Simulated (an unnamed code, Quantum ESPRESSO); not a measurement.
**BaTiO3 (001), rhombohedral: biaxial strain and the free axis**

A thin film takes the in-plane lattice of its substrate and is free along the normal. How do the free axis and the stress follow the misfit? The strained cell has c along the film normal; unstrained it is a = 5.6395 Å, b = 5.6395 Å, c = 6.9318 Å, α = 90.00°, β = 90.00°, γ = 120.00°, with 15 atoms.

Calculated with Quantum ESPRESSO 7.5, PBEsol, PseudoDojo 0.4.1 norm-conserving potentials, cutoff 1170 eV, Fermi–Dirac smearing 0.02 eV, k-mesh 6×6×4, no spin polarisation, no spin-orbit coupling.

The series also meant to hold −3 (in-plane strain); those runs didn't finish, missed their thresholds or give no value for this table.

```csv
ε∥ (%),a (Å),c (Å),ε⊥ (%),"σ (GPa, tension positive)"
−2,5.5267,6.9844,0.758,−7.44
−1,5.5831,6.9565,0.356,−3.52
0,5.6395,6.9318,0.000,0.01
2,5.7523,6.8939,−0.547,5.85
3,5.8087,6.8784,−0.770,8.23
```

**Question.** A film of this kind shows the reflection with d = c/6 at 2θ = 83.934° (Cu Kα1, λ = 1.5406 Å). What are its in-plane strain and stress?

Least squares with y = y0 + y1 ε + y2 ε² (ε in %) gives ε⊥ = 0.005 + (−0.3279) ε + (0.0237) ε² and σ = 0.00 + (3.326) ε + (−0.195) ε² GPa. The linear terms put the ratio of free to applied strain at −0.328 and the biaxial modulus at 333 GPa.

Bragg's law gives c = 6λ/(2 sin θ) = 6.9116 Å, so ε⊥ = −0.291 %. Solving the quadratic for the root near zero gives ε∥ = 0.97 % and σ = 3.05 GPa. The run was made at +1 % and its stress is 3.11 GPa.

With c as the unique axis, zero normal stress gives ε⊥/ε∥ = −2C13/C33 for relaxed atoms, so 2C13/C33 is about 0.33.

The negative ε² term means that the crystal stiffens in compression and softens in tension.

The same fit over all rows at other levels or in other programs gives the strain ratio = −0.346 with PBEsol (unnamed code) and −0.339 with PBEsol (Quantum ESPRESSO, GBRV).

Wall times in the study that this comes from, which may hold more runs than are used here (PBEsol, BaTiO3), on shared hosts:

| program | run | atoms | k-mesh | cutoff | hardware | runs | wall time |
| --- | --- | --- | --- | --- | --- | --- | --- |
| unnamed code | cell relaxation | 5 | 7×7×7 | 600 eV | 4 threads of AMD EPYC 7B13 (Zen 3) | 1 | 20 s |
| unnamed code | cell relaxation and bands | 15 | 6×6×4 | 600 eV | 4 threads of AMD EPYC 7B13 (Zen 3) | 4 | 48 s to 1.7 min each |
| unnamed code | cell relaxation and bands | 15 | 6×6×4 | 600 eV | 4 threads of Arm Neoverse V2 | 3 | 96 s to 1.8 min each |

[Logs are printed without paths, hosts, clocks, repeated set-up lines and the standing remarks that a program may print on its own settings, such as how far it seeks lower states.]
